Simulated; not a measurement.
# Ti (P6_3/mmc, 2 atoms in the cell): pressure against volume, fitted and tested on a withheld row

System: Ti (P6_3/mmc, 2 atoms in the cell), 2 Ti in the cell. From the study “Phonons of Ti (P6_3/mmc, 2 atoms in the cell) against volume”.

Method: DFT LDA, scalar-relativistic, plane waves, PAW; PAW set soft_1. Settings shared by all rows: cutoff 420 eV. The PAW files were made for PBE; the program adapts parts of them to the functional of the run, but their partial waves stay those of PBE, an approximation that was not tested in this session. Only the zone centre was solved, so an instability at another wavevector cannot show here.

Each row is one cell with its response, relaxed at fixed volume as far as symmetry leaves anything free; energies are extrapolated to zero smearing, and E0 is that at rest; shape and atoms are relaxed in each cell where symmetry leaves them free; all runs use 18×18×12 k points and Methfessel-Paxton smearing of 0.2 eV.

Computed values, one withheld:

| volume (Å³/atom) | pressure (GPa) |
| --- | --- |
| 14.489 | 16.02 |
| 14.811 | 12.23 |
| 15.133 | 8.75 |
| 15.455 | 5.57 |
| 15.777 | 2.66 |
| 15.938 | ? |
| 16.099 | 0.00 |
| 16.421 | -2.43 |
| 16.743 | -4.66 |
| 17.065 | -6.69 |

Fit the rows given and predict the pressure at volume = 15.938 Å³/atom.

**Law.** The bulk modulus is B = −dP/d ln V, and it changes with volume, so the pressure is fitted as a parabola in u = ln(V/15.938). In symbols, P = c0 + c1 u + c2 u², with pressure in GPa.

**Fit.** Least squares on 9 rows gives c0 = 1.2925, c1 = -132.313 and c2 = 230.895.

| volume (Å³/atom) | u | computed | fit | computed − fit |
| --- | --- | --- | --- | --- |
| 14.489 | -0.095316 | 16.02 | 16.002 | 0.018 |
| 14.811 | -0.073336 | 12.23 | 12.238 | -0.008 |
| 15.133 | -0.051828 | 8.75 | 8.770 | -0.020 |
| 15.455 | -0.030774 | 5.57 | 5.583 | -0.013 |
| 15.777 | -0.010153 | 2.66 | 2.660 | 0.000 |
| 16.099 | 0.010051 | 0.00 | -0.014 | 0.014 |
| 16.421 | 0.029855 | -2.43 | -2.452 | 0.022 |
| 16.743 | 0.049274 | -4.66 | -4.667 | 0.007 |
| 17.065 | 0.068323 | -6.69 | -6.670 | -0.020 |

At V = 15.938, where u = 0, the slope gives B = −dP/d ln V = 132 GPa. The fit crosses zero pressure at u = 0.00994, V = 16.1 Å³/atom.

**Prediction.** At volume = 15.938 Å³/atom, u = 0, so the law predicts 1.292 GPa. The computed value is 1.30 GPa, 0.008 above the prediction. The row lies between fitted rows, so this is an interpolation. The miss is smaller than the rms residual of the fit, 0.015.

Wall times in the study that this comes from, which may hold more runs than are used here (LDA, Ti, 2 atoms, cutoff 420 eV), all on 4 threads of Intel Xeon Platinum 8581C at 2.10GHz (Emerald Rapids), shared host:

| run | k-mesh | runs | wall time |
| --- | --- | --- | --- |
| cell relaxation | 9×9×4 | 1 | 2.7 s |
| cell relaxation | 18×18×10 | 1 | 6 s |
| cell relaxation | 18×18×12 | 10 | 3 to 6.5 s each |
| DFPT phonons | 18×18×12 | 10 | 15 to 23 s each |

[Hosts, paths, dates, database ids (printed as entryN), source tags and the programs' standing remarks are cut or masked in the printed files.]
